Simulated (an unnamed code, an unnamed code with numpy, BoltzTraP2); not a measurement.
# H: Seebeck coefficient, 600 K against p-type doping, fitted and tested on a withheld row

System: H, 2 H in the cell, space group I4/mmm. Cell as run: a = 3.367, b = 3.367, c = 3.367 Å, angles 116.3, 116.3, 96.5°, 2 atoms. From the study “Band extrema and thermoelectric coefficients of H”.

Method: DFT PBEsol, scalar-relativistic, plane waves, PAW (unnamed code). Settings shared by all rows: cutoff 420 eV. Semilocal functionals usually give gaps that are too small, and light masses that are too light along with them.

Boltzmann transport in rigid bands with a constant relaxation time, without phonon drag. Mean of the diagonal.

Computed values, one withheld:

```tsv
p-type doping (cm⁻³)	Seebeck coefficient, 600 K (μV/K)
1.000e17	979.9
1.000e18	781.5
3.000e18	686.9
1.000e19	583.2
3.000e19	488.9
1.000e20	386.3
3.000e20	?
1.000e21	201.7
```

Q: Choose a law, fit it, and give the withheld Seebeck coefficient, 600 K (p-type doping = 3.000e20 cm⁻³).

**Law.** For a non-degenerate semiconductor the Seebeck coefficient moves by (k/e) ln 10 = 198 μV/K for each decade of carriers, a straight line in log10 n. Only rows with |S| over 200 μV/K (a picked bound, near the onset of degeneracy) and past any maximum of |S| are used. In symbols, S = c0 + c1 log10 n, with Seebeck coefficient, 600 K in μV/K.

**Fit.** Least squares on 7 rows: the means are 18.9934 for log10 n and 586.914 for the value; the sums about the means are Sxx = 10.5008 and Sxy = -2050.65. So c1 = Sxy/Sxx = -195.286 and c0 = 586.914 − c1 × 18.9934 = 4296.06.

```tsv
p-type doping (cm⁻³)	log10 n	computed	fit	computed − fit
1.000e17	17	979.9	976.20	3.70
1.000e18	18	781.5	780.91	0.59
3.000e18	18.477	686.9	687.76	-0.86
1.000e19	19	583.2	585.63	-2.43
3.000e19	19.477	488.9	492.47	-3.57
1.000e20	20	386.3	390.34	-4.04
1.000e21	21	201.7	195.05	6.65
```

The slope is -195 μV/K a decade, 98 % of the non-degenerate 198.

**Prediction.** At p-type doping = 3.000e20 cm⁻³, log10 n = 20.477, so the law predicts 297.19 μV/K. The computed value is 294.8 μV/K, 2.39 below the prediction (0.8 % of it). The row lies between fitted rows, so this is an interpolation. The miss is smaller than the rms residual of the fit, 3.66.

Measured cost of this study's runs, whether or not they are used above (unnamed code, PBEsol, H, 2 atoms, cutoff 420 eV), all on 2 threads of Arm Neoverse N1, shared host:

| run | k-mesh | dense mesh | runs | wall time |
| --- | --- | --- | --- | --- |
| SCF | 8×8×8 | – | 1 | 1.1 s |
| cell relaxation | 8×8×8 | – | 1 | 1.7 s |
| cell relaxation | 10×10×10 | – | 3 | 1.9 to 11 s each |
| SCF | 10×10×10 | – | 1 | 4.4 s |
| SCF, dense-mesh levels and bands, from a saved state | 10×10×10 | 16×16×16 | 1 | 2.9 s |
| SCF and states at listed k-points, from a saved state | 10×10×10 | – | 1 | 1.9 s |

[Launcher and loader lines and one remark on files are left out of these logs.]

[Logs are printed without paths, hosts, clocks, repeated set-up lines and the standing remarks that a program may print on its own settings, such as how far it seeks lower states.]

[Hosts, paths, dates, database ids (printed as entryN), source tags and the programs' standing remarks are cut or masked in the printed files.]
